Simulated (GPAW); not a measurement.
Planning a run of GPAW 26.7.0 on GaAs (F-43m). The input:

```python
import json
import numpy as np
from gpaw.mpi import world
from gpaw.response.g0w0 import G0W0

gw = G0W0('full.gpw',
    filename='gw',
    kpts=[0],
    bands=(2, 6),
    ecut=105,
    nbands=110,
    integrate_gamma='WS',
    ppa=True)
gw.calculate()
res = {mode: {k: v for k, v in r.items() if k != 'sigma_eskwn'}
       for mode, r in gw.all_results.items()}

if world.rank == 0:
    with open('result.json', 'w') as f:
        json.dump(res, f, default=lambda x: x.tolist())
```

```sh
mpirun -n 4 gpaw python run.py
```

The stored states that it reads are on a 6×6×6 mesh. It takes space group F-43m (No. 216, cubic). The conventional cell has a = 5.654 Å, b = 5.654 Å, c = 5.654 Å, α = 90.00°, β = 90.00°, γ = 90.00°. Nearest to Ga lie 4 As at 2.45 Å. As has 4 Ga at 2.45 Å nearest. Farther neighbours are not listed.

How long will it take on 4 MPI ranks of Arm Neoverse V2, shared host, and how much memory?

It took 35 s; on shared hardware allow 18 s to 70 s. Peak host memory was 1.0 GiB.

The screening grows as filled bands × empty bands × pairs of k points, times the square of the screening basis for the matrix.

[Paths, hosts, dates, memory and timing lines, banners, echoed tables and standing remarks are left out of the program output.]

[Logs are printed without paths, hosts, clocks, repeated set-up lines and the standing remarks that a program may print on its own settings, such as how far it seeks lower states.]

[Runs of the session that timed out or met a known fault of the program may be left out.]

[Hosts, paths, dates, database ids (printed as entryN), source tags and the programs' standing remarks are cut or masked in the printed files.]
